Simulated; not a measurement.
## Quasiparticle gap of CF (chair monolayer)

Aim: the quasiparticle gap of CF (chair monolayer), starting from PBEsol.

Calculated with an electronic-structure code; PBEsol, then G0W0 on it, plane waves, PAW.

**Experimental background.**

- Gap 3 eV: optical gap from absorption onset; lower bound for the real band gap; optical absorption spectroscopy; monolayer (highly fluorinated graphene on quartz, XeF2 at 70 C) (“Fluorographene: Two Dimensional Counterpart of Teflon”, 2010, arxiv:1006.3016).

**1. Set-up**

The cell holds 4 atoms: 2 C and 2 F. Cell: a = 2.610 Å, b = 2.610 Å, c = 33.700 Å, α = 90.0°, β = 90.0°, γ = 120.0°. Vacuum lies along c.

Coordinates:

```cif
data_structure
_symmetry_space_group_name_H-M 'P 1'
_symmetry_Int_Tables_number 1
_cell_length_a 2.6100
_cell_length_b 2.6100
_cell_length_c 33.7000
_cell_angle_alpha 90.000
_cell_angle_beta 90.000
_cell_angle_gamma 120.000
_cell_volume 198.81
loop_
_atom_site_label
_atom_site_type_symbol
_atom_site_fract_x
_atom_site_fract_y
_atom_site_fract_z
_atom_site_occupancy
C1 C 0.33333 0.66667 0.50742 1
C2 C 0.66667 0.33333 0.49258 1
F3 F 0.33333 0.66667 0.54837 1
F4 F 0.66667 0.33333 0.45163 1
```

The start is a generated structure, not a measured one. The Coulomb interaction is cut off across the vacuum.

**2. Relaxing the structure**

Gaps follow bond lengths, so the structure is brought to rest first.

This step: DFT, PBEsol-D3(BJ), plane waves, PAW; PAW set soft_1.

The input, input.yaml:

```yaml
crystal:
  lattice:
    - [2.61, 0.0, 0.0]
    - [-1.305, 2.2603263039, 0.0]
    - [0.0, 0.0, 33.7]
  atoms:
    - { symbol: C, position: [0.3333333333, 0.6666666667, 0.5074183976] }
    - { symbol: C, position: [0.6666666667, 0.3333333333, 0.4925816024] }
    - { symbol: F, position: [0.3333333333, 0.6666666667, 0.5483679525] }
    - { symbol: F, position: [0.6666666667, 0.3333333333, 0.4516320475] }
  periodic: [true, true, false]
kpoints:
  mp_grid: { grid: [9, 9, 1] }
hamiltonian:
  xc: pbesol
  dispersion: d3bj
  pseudopotentials: { kind: paw, paw: { folder: soft_1 }, xc_functional: pbe }
scf:
  occupations: { method: fermi_dirac, width: 0.02 }
relax:
  f_tol: 0.01
  max_steps: 100
  cell: {}
```

Started as:

```
> dft run input.yaml --threads 8 --pin off --max-ram 17510MiB --backend cpu --events-out ev --progress --plain --runs-dir out
```

Numbers of over 12 decimals in the logs are rounded to 6 here.

The program printed:

```text
Engine: dft, aarch64-unknown-linux-gnu
Pseudopotentials: kind: paw
Pseudopotential: C, paw, valence charge 4, recommended cutoff 420 eV (normal), soft_1/C.paw
Pseudopotential: F, paw, valence charge 7, recommended cutoff 420 eV (normal), soft_1/F.paw
Functional definition: PBEsol
  exchange = pbesol_x
  correlation = pbesol_c
Crystal: 4 atoms, lattice volume = 198.812 Å³
Basis set: ecut = 420 eV, 3995 PW (Γ), exchange–correlation on 36×36×480 points (8 copies of the dense FFT grid, shifted against one another)
Bands: 15, of which v1, the nominal top of the filled ones, is band 11 counted from 1 (10 counted from 0)
Symmetry: 12 space group operations
Space group: P-3m1 (ITA 164), of the structure as read, at distance tolerance 5.8e-5 Å
k-points: 12 of 81
Non-local potential: C, projectors of the file, l = 0: 2, l = 1: 2, l = 2: 1
Non-local potential: F, projectors of the file, l = 0: 2, l = 1: 2, l = 2: 1
PAW form: soft (Blöchl's): semilocal exchange-correlation on the pseudo side does not see the compensation charge
PAW frozen core: C, regenerated for the run's functional, and the local potential with it (the file was generated under x = pbe(κ = 0.804, μ = 0.219515), c = pbe(β = 0.066725))
PAW frozen core: F, regenerated for the run's functional, and the local potential with it (the file was generated under x = pbe(κ = 0.804, μ = 0.219515), c = pbe(β = 0.066725))
PAW one-centre angular grid: C, 110 points (default); XC on 64 Gauss nodes
PAW one-centre angular grid: F, 110 points (default); XC on 64 Gauss nodes
Initial density: superposition of atomic densities (neutral atoms: chi_scale 0, normalization atom)
Initial wavefunctions: pseudopotential atomic-orbital guess
Functional: x = pbesol(κ = 0.804, μ = 0.123457), c = pbesol(β = 0.046)
SCF iter   1: F=—  HF=-2093.115463 eV  |F-HF|=—  |Δ(HF+E_count)|=         —  Δρ=5.07e-2  dr2=2.22e0  ethr=3.10e-3  ⟨swp⟩=10.7  Hψ=1513  notcnv=0
preconditioner: auto → Resta (q_TF=auto, 1.890 Å⁻¹)  ε∞=1.4  [insulator: Δε(μ)=3.599 eV  Ē_g=18.542 eV  σ=0.020 eV  W_gap=1.00  n_scr=20 (ndim 8)  ℏωp=12.4 eV  f_vac=0.815  D(μ)=0.00/eV (n_scr^D=0)  ε∞_Penn≈1.4  vacuum switching on, ρ_ref=2.5e-2 e/Å³]
SCF iter   2: F=—  HF=-2092.524471 eV  |F-HF|=—  |Δ(HF+E_count)|=   5.91e-1  Δρ=2.42e-2  dr2=4.23e-1  ethr=3.10e-3  ⟨swp⟩=2.9  Hψ=472  notcnv=0
SCF iter   3: F=—  HF=-2092.438989 eV  |F-HF|=—  |Δ(HF+E_count)|=   8.55e-2  Δρ=1.00e-2  dr2=1.17e-1  ethr=1.92e-3  ⟨swp⟩=3.9  Hψ=568  notcnv=0
SCF iter   4: F=—  HF=-2092.414676 eV  |F-HF|=—  |Δ(HF+E_count)|=   2.43e-2  Δρ=1.16e-3  dr2=1.03e-3  ethr=5.30e-4  ⟨swp⟩=3.2  Hψ=430  notcnv=0
SCF iter   5: F=—  HF=-2092.414570 eV  |F-HF|=—  |Δ(HF+E_count)|=   1.06e-4  Δρ=1.84e-4  dr2=2.78e-5  ethr=4.69e-6  ⟨swp⟩=3.5  Hψ=522  notcnv=0
SCF iter   6: F=—  HF=-2092.414630 eV  |F-HF|=—  |Δ(HF+E_count)|=   6.00e-5  Δρ=3.89e-5  dr2=1.16e-6  ethr=1.26e-7  ⟨swp⟩=3.2  Hψ=395  notcnv=0
SCF iter   7: F=-2092.414632 eV  HF=-2092.414632 eV  |F-HF|=9.94e-9  |Δ(HF+E_count)|=   1.66e-6  Δρ=6.78e-6  dr2=3.85e-8  ethr=4.55e-10  ⟨swp⟩=7.3  Hψ=972  notcnv=0
SCF 1 converged in 7 iterations: F = -2092.414632 eV  dr2 = 3.85e-8
  greatest PAW one-centre occupation: 0.932 electrons in one spin orbital (limit 2), on the F atom at site 3 (counted from 0), in its partial waves of l = 0
relax step   1: F+E_penalty+E_count = -2092.41463203 eV  Δ(F+E_penalty+E_count) = +0.000e0 eV  max|allowed force component| = 7.319e-1 eV/Å  Δτ_max = 0.0000 Å  P = -3.333 N/m  Ω = 198.812 Å³  fix = [c, alpha, beta]  reactions: c -0.000 N/m  (7 SCF iters, dr2 threshold 1.00e-7 eV, accepted)
[...]
relax step   2: F+E_penalty+E_count = -2092.44062636 eV  Δ(F+E_penalty+E_count) = -2.599e-2 eV  max|allowed force component| = 2.487e-1 eV/Å  Δτ_max = 0.0144 Å  P = -1.646 N/m  Ω = 196.456 Å³  energy of the carried Pulay correction = +2.012e-3 eV  fix = [c, alpha, beta]  reactions: c -0.000 N/m  (5 SCF iters, dr2 threshold 4.00e-7 eV, accepted)
[...]
relax step   3: F+E_penalty+E_count = -2092.44782590 eV  Δ(F+E_penalty+E_count) = -7.200e-3 eV  max|allowed force component| = 1.852e-2 eV/Å  Δτ_max = 0.0049 Å  P = +0.264 N/m  Ω = 193.810 Å³  energy of the carried Pulay correction = +4.302e-3 eV  fix = [c, alpha, beta]  reactions: c +0.000 N/m  (5 SCF iters, dr2 threshold 4.00e-7 eV, accepted)
[...]
relax step   4: F+E_penalty+E_count = -2092.44759645 eV  Δ(F+E_penalty+E_count) = +2.294e-4 eV  max|allowed force component| = 8.393e-3 eV/Å  Δτ_max = 0.0006 Å  P = -0.006 N/m  Ω = 194.189 Å³  energy of the carried Pulay correction = +3.972e-3 eV  fix = [c, alpha, beta]  reactions: c -0.000 N/m  (4 SCF iters, dr2 threshold 9.90e-8 eV, accepted)
[...]
relax step   5: F+E_penalty+E_count = -2092.44424743 eV  Δ(F+E_penalty+E_count) = +3.349e-3 eV  max|allowed force component| = 8.010e-3 eV/Å  Δτ_max = 0.0000 Å  P = -0.156 N/m  Ω = 194.189 Å³  fix = [c, alpha, beta]  reactions: c -0.000 N/m  stress off target by 1.56e-1 N/m on what of the cell is left free  SCF on the basis re-selected at this cell (its energy is not comparable with the rows above)  (6 SCF iters)
[...]
relax step   6: F+E_penalty+E_count = -2092.44446449 eV  Δ(F+E_penalty+E_count) = -2.171e-4 eV  max|allowed force component| = 1.662e-3 eV/Å  Δτ_max = 0.0002 Å  P = -0.002 N/m  Ω = 193.974 Å³  energy of the carried Pulay correction = +1.836e-4 eV  fix = [c, alpha, beta]  reactions: c -0.000 N/m  (4 SCF iters, dr2 threshold 3.47e-8 eV, accepted)
[...]
relax step   7: F+E_penalty+E_count = -2092.44428437 eV  Δ(F+E_penalty+E_count) = +1.801e-4 eV  max|allowed force component| = 1.580e-3 eV/Å  Δτ_max = 0.0000 Å  P = -0.007 N/m  Ω = 193.974 Å³  fix = [c, alpha, beta]  reactions: c -0.000 N/m  stress off target by 6.96e-3 N/m on what of the cell is left free  SCF on the basis re-selected at this cell (its energy is not comparable with the rows above)  (5 SCF iters)
basis re-selected at this cell: Δ(F+E_penalty+E_count) = +1.801e-4 eV, ΔP = -0.005 N/m vs the last step (what re-selecting the basis moved, of the pressure what is left beyond the Pulay correction that the steps carried, after the strain that the cell walked since its last selection, with what the two solves' SCF thresholds leave and, on support functions, any second-order correction that the steps lacked; it is no m [...]
SCF converged after 5 iterations
Free energy (F): -2092.444284 eV
Harris-Foulkes:  -2092.444284 eV  (|F-HF|=4.00e-11)
Internal energy: -2092.444284 eV  (E = F + TS)
E sigma→0 (E₀):  -2092.444284 eV
Fermi energy:    -6.025870 eV
--- Per-component energies (eV) ---
  E_band       = -382.907273
  E_kinetic    = 569.238139
  E_local      = -53533.021841  (includes V_loc(G=0)·N_el)
  E_nonlocal   = 220.916060
  E_hartree    = 26414.772081
  E_xc         = -243.900013
  E_vxc        = -309.773184  (∫ρ·V_xc dr)
  E_paw        = -587.471641  (= ΣΔE_a)
  E_vpaw       = -159.812014  (= ΣTr[D̂ρ^β])
  E_aug_tail   = 0.001392  (compensation charges beyond the density's cutoff)
  E_ewald      = 25067.059886
  E_disp       = -0.165433  (pairwise vdW)
  E_core_change = 0.127086  (= ΣΔE_core)
  E_smearing   = -0.000000  (= −TS)
  E_closure    = -0.000000  (closes the sum)
  Σ components = -2092.444284   (vs F -2092.444284, Δ=0.00e0)
--- Forces (eV/Å), atoms counted from 1 ---
  atom   1  C      0.00000000    -0.00000000    -0.00158026
  atom   2  C     -0.00000000     0.00000000     0.00158026
  atom   3  F     -0.00000000     0.00000000     0.00115448
  atom   4  F      0.00000000    -0.00000000    -0.00115448
  max |Σ_I F_I| component: 4.63e-18 eV/Å
--- 2D stress c σ (N/m, compression-positive) ---
       -0.006964       0.000000      -0.000000
        0.000000      -0.006964      -0.000000
       -0.000000      -0.000000      -0.000000
  P = ½ c Tr σ = -0.0070 N/m
--- Relaxed structure (5 steps of the walk, 5 accepted, 2 SCFs on fresh bases) ---
  F+E_penalty+E_count = -2092.44428437 eV   max|allowed force component| = 1.580e-3 eV/Å   (the final SCF, on the basis selected at the relaxed cell)
  cell:  # Å, volume = 193.9736 Å³
    - [2.578048, 0, 0]
    - [-1.289024, 2.232655, 0]
    - [0, 0, 33.7]
  atoms:
    - { symbol: C, position: [0.333333, 0.666667, 0.507321] }
    - { symbol: C, position: [0.666667, 0.333333, 0.492679] }
    - { symbol: F, position: [0.333333, 0.666667, 0.547780] }
    - { symbol: F, position: [0.666667, 0.333333, 0.452220] }
```

Wall time 3.5 s (8 threads of Arm Neoverse V1, shared host); peak memory 0.49 GiB; 18 s of CPU time.

Step by step:

```csv
step,energy less that of the first step (eV),largest force component (eV/Å),volume (Å³)
1,0.0000,0.7319,198.81
2,-0.0260,0.2487,196.46
3,-0.0332,0.0185,193.81
4,-0.0330,0.0084,194.19
5*,-0.0296,0.0080,194.19
6,-0.0298,0.0017,193.97
7*,-0.0297,0.0016,193.97
```

Relaxation steps marked * repeat the geometry before them on a plane-wave basis chosen anew for their cell, so energy and pressure can jump there.

The run keeps the 12 symmetry operations that it works with, so distortions that break them were not tested.

```csv
cell as run,before,after,change
a (Å),2.610,2.578,-1.2 %
b (Å),2.610,2.578,-1.2 %
```

The atoms that moved most (Å, along periodic axes as changes of fractional coordinates times the final cell, across vacuum about the mean position):

```
atom     dx     dy      dz  length
  F4  0.000  0.000   0.020   0.020
  F3  0.000  0.000  -0.020   0.020
```

**3. The PBEsol band structure**

Levels along a band path, at the cheap level, show where the edges lie and whether the meshes to come will hold them.

This step: DFT, PBEsol, plane waves, PAW; PAW set soft_1.

The cell differs from the one that the last finished run ended in (c 33.700 → 29.600 Å).

The input, input.yaml:

```yaml
crystal:
  lattice:
    - [2.5780484302, 0.0, 0.0]
    - [-1.2890242151, 2.2326554327, 0.0]
    - [0.0, 0.0, 29.6]
  atoms:
    - { symbol: C, position: [0.3333333333, 0.6666666667, 0.508334678] }
    - { symbol: C, position: [0.6666666667, 0.3333333333, 0.491665322] }
    - { symbol: F, position: [0.3333333333, 0.6666666667, 0.5543980896] }
    - { symbol: F, position: [0.6666666667, 0.3333333333, 0.4456019104] }
  periodic: [true, true, false]
kpoints:
  mp_grid: { grid: [9, 9, 1] }
  band_path:
    path:
      - [0, 0, 0]
      - [0.5, 0, 0]
      - [0.3333333333333, 0.3333333333333, 0]
      - [0, 0, 0]
    npoints: 10
hamiltonian:
  xc: pbesol
  pseudopotentials: { kind: paw, paw: { folder: soft_1 }, xc_functional: pbe }
scf:
  occupations: { method: fermi_dirac, width: 0.02 }
  n_extra_bands: 5
output:
  eigenvalues: true
  forces: true
  stress: true
  write_density: true
  write_potential: true
  elf: true
  volumetric_format: npy
```

The program printed:

```text
[...]
Crystal: 4 atoms, lattice volume = 170.374 Å³
Basis set: ecut = 420 eV, 3393 PW (Γ), exchange–correlation on 36×36×400 points (8 copies of the dense FFT grid, shifted against one another)
Bands: 16, of which v1, the nominal top of the filled ones, is band 11 counted from 1 (10 counted from 0)
Symmetry: 12 space group operations
[...]
k-points: 12 of 81
[...]
SCF iter   1: F=—  HF=-2093.011485 eV  |F-HF|=—  |Δ(HF+E_count)|=         —  Δρ=5.54e-2  dr2=2.26e0  ethr=3.10e-3  ⟨swp⟩=9.8  Hψ=1532  notcnv=0
[...]
SCF iter   7: F=-2092.278820 eV  HF=-2092.278820 eV  |F-HF|=8.60e-9  |Δ(HF+E_count)|=   1.24e-6  Δρ=4.26e-6  dr2=1.27e-8  ethr=4.55e-10  ⟨swp⟩=24.7  Hψ=2205  notcnv=0
SCF 1 converged in 7 iterations: F = -2092.278820 eV  dr2 = 1.27e-8
[...]
NSCF: frozen V_eff on 31 k-points
SCF converged after 7 iterations
Free energy (F): -2092.278820 eV
[...]
Internal energy: -2092.278820 eV  (E = F + TS)
E sigma→0 (E₀):  -2092.278820 eV
Fermi energy:    -6.025676 eV
[...]
--- Forces (eV/Å), atoms counted from 1 ---
  atom   1  C     -0.00000000     0.00000000     0.00057991
  atom   2  C      0.00000000    -0.00000000    -0.00057991
  atom   3  F      0.00000000    -0.00000000     0.01106453
  atom   4  F      0.00000000     0.00000000    -0.01106453
  max |Σ_I F_I| component: 1.73e-18 eV/Å
--- 2D stress c σ (N/m, compression-positive) ---
        0.464644       0.000000       0.000000
       -0.000000       0.464644       0.000000
        0.000000       0.000000       0.000000
  P = ½ c Tr σ = 0.4646 N/m
--- Band table (eV; the first three rows and the last of 12) ---
  k-point 0: bands = [... 7 lower, -10.7873, -10.7873, -7.5712, -7.5712, -4.4941, -0.2079, -0.1444, -0.1444, ... 1 higher]
  k-point 1: bands = [... 7 lower, -11.0138, -10.8362, -8.3525, -7.8605, -3.8822, -0.1042 (-0.1045°), 0.1812 (0.1720°), 0.3345, ... 1 higher]
  k-point 2: bands = [... 7 lower, -11.5381, -10.9781, -9.7802, -8.3901, -2.9963, 0.1781 (0.1781°), 1.1996 (1.1948°), 1.4675, ... 1 higher]
  k-point 11: bands = [... 7 lower, -12.8483, -11.3836, -11.3836, -10.7211, 1.4173, 1.4173, 3.2350, 5.1768, ... 1 higher]
  ° read free of the cell's end (the report's vacuum.weakly_bound_levels)
```

Elapsed: 1.1 s, on 8 threads; peak memory 0.46 GiB; 6.3 s of CPU time.

The column dr2 measures how far the density is from self-consistency, as an energy; F and HF (Harris–Foulkes) agree once it is small.

This step gave:

| Quantity | Value |
| --- | --- |
| filled bands | 11 |
| gap | 3.077 eV |
| valence top at | Γ |
| conduction bottom at | Γ |
| least direct gap | 3.077 eV |
| cell height | 29.60 Å |
| thickness between outer atoms | 3.220 Å |
| ionisation potential (top face) | 7.571 eV |
| electron affinity (top face) | 4.494 eV |

The gap is direct, at Γ.

Electronic bands along the path, in eV, zero at the top of the highest nominally filled band:

```
  point  band 8  band 9  band 10  band 11  band 12  band 13  band 14  band 15
      Γ   -3.22   -3.22     0.00     0.00     3.08     7.36     7.43     7.43
halfway   -4.10   -3.45    -2.56    -0.94     4.74     7.86     9.11     9.42
      M   -4.80   -4.26    -3.71    -1.49     5.35     8.93     8.94    12.82
halfway   -5.01   -4.07    -3.85    -2.29     7.34     9.14     9.75    11.79
      K   -5.28   -3.81    -3.81    -3.15     8.99     8.99    10.81    12.75
halfway   -4.02   -4.00    -2.58    -1.59     5.60     8.85     9.71     9.75
      Γ   -3.22   -3.22     0.00     0.00     3.08     7.36     7.43     7.43
```

ELF in the ca plane at fractional y = 0.333, with atoms of C and F within 0.2 Å of it. It is the smooth field of the valence electrons, not physical close to the nuclei.

Ten even steps from '0' (0.00) to '9' (0.82), each cell a mean:
```
00000000000000000269984699511321000000000000
00000000000000000379888446500000000000000000
00000000000000000389779304400000000000000000
00000000000000000379987568500110000000000000
00000000000000000158973699512442000000000000
00000000000000000013321488525874100000000000
00000000000000000000000367436985100000000000
00000000000000000024531488525874100000000000
```
Columns run along c (16.0 Å, from fractional 0.20 to 0.74 of the cell), rows up along a (2.6 Å). Atoms in or near the plane, at fractional coordinates: C at (0.49, 0.67), F at (0.45, 0.67).

Valence density in the ca plane at fractional y = 0.333, with atoms of C and F within 0.2 Å of it. It is the smooth field of the valence electrons, not physical close to the nuclei.

Ten steps, logarithmic in the rise over the least value, from '0' (0 e/Å³) to '9' (12 e/Å³), each cell a mean:
```
00000000000000000025654454321210000000000000
00000000000000000137985555311100000000000000
00000000000000000148986555310000000000000000
00000000000000000036875555311110000000000000
00000000000000000024543454322221000000000000
00000000000000000001222344323431000000000000
00000000000000000001111234333431000000000000
00000000000000000012222344323321000000000000
```
Columns run along c (16.0 Å, from fractional 0.20 to 0.74 of the cell), rows up along a (2.6 Å). Atoms in or near the plane, at fractional coordinates: C at (0.49, 0.67), F at (0.45, 0.67).

(Part 1 of 2 ends here.)

[Paths, hosts, dates, memory and timing lines, banners, echoed tables and standing remarks are left out of the program output.]

[Logs are printed without paths, hosts, clocks, repeated set-up lines and the standing remarks that a program may print on its own settings, such as how far it seeks lower states.]

[Runs of the session that timed out or met a known fault of the program may be left out.]

[Cells called generated may have been cut or substituted from an entry of the Crystallography Open Database or the Materials Project.]

[Hosts, paths, dates, database ids (printed as entryN), source tags and the programs' standing remarks are cut or masked in the printed files.]
